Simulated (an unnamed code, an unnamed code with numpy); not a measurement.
## Cd2TeSe: gap against pressure, fitted and tested on a withheld row

System: Cd2TeSe, 2 Cd, 1 Te and 1 Se in the cell, space group P-4m2. Cell as run: a = 4.451, b = 4.451, c = 6.269 Å, angles 90.0, 90.0, 90.0°, 4 atoms. From the study “Cd2TeSe: band edges against volume”.

Method: DFT PBEsol, scalar-relativistic, plane waves, PAW (unnamed code). Settings shared by all rows: cutoff 420 eV, 8×8×6 k-mesh. A parabola through the 4 points from -2.3 to 3.3 GPa with the conduction minimum at Γ gives a gap of 0.40 eV and a slope of 42 meV/GPa at zero pressure. Semilocal functionals usually give gaps that are too small, and light masses that are too light along with them. Spin–orbit coupling is left out, which can shift and split bands of the heavier elements.

Results; the value marked ? is withheld:

| pressure (GPa) | gap (eV) |
| --- | --- |
| -2.34 | 0.2907 |
| -1.27 | 0.3467 |
| 1.51 | 0.4613 |
| 3.3 | ? |
| 6.23 | 0.6004 |
| 10.96 | 0.6960 |

**Question.** What gap should the row at pressure = 3.3 GPa hold? Fit a suitable law to the other rows.

**Law.** While the same band edges bound the gap, it moves smoothly with the deformation; a parabola in x, the pressure holds the slope and its change. In symbols, E_g = c0 + c1 x + c2 x², with gap in eV.

**Fit.** Least squares on 5 rows gives c0 = 0.398173, c1 = 0.041234 and c2 = -0.0012952.

| pressure (GPa) | computed | fit | computed − fit |
| --- | --- | --- | --- |
| -2.34 | 0.2907 | 0.29459 | -0.00389 |
| -1.27 | 0.3467 | 0.34372 | 0.00298 |
| 1.51 | 0.4613 | 0.45748 | 0.00382 |
| 6.23 | 0.6004 | 0.60479 | -0.00439 |
| 10.96 | 0.6960 | 0.69452 | 0.00148 |

The slope at x = 0 is 0.0412 eV per GPa.

**Prediction.** At pressure = 3.3 GPa the law predicts 0.52014 eV. The computed value is 0.5190 eV, 0.00114 below the prediction (0.2 % of it). The row lies between fitted rows, so this is an interpolation. The miss is smaller than the rms residual of the fit, 0.00347.

Wall times in the study that this comes from, which may hold more runs than are used here (unnamed code, PBEsol, Cd2TeSe, 4 atoms, cutoff 420 eV), all on 4 threads of Arm Neoverse V2, shared host:

| run | k-mesh | dense mesh | runs | wall time |
| --- | --- | --- | --- | --- |
| SCF | 4×4×4 | – | 1 | 2.1 s |
| cell relaxation | 8×8×6 | – | 8 | 16 to 55 s each |
| SCF, dense-mesh levels and bands, from a saved state | 8×8×6 | 10×10×8 | 6 | 18 to 23 s each |
| SCF and states at listed k-points, from a saved state | 8×8×6 | – | 6 | 21 to 27 s each |

[Hosts, paths, dates, database ids (printed as entryN), source tags and the programs' standing remarks are cut or masked in the printed files.]
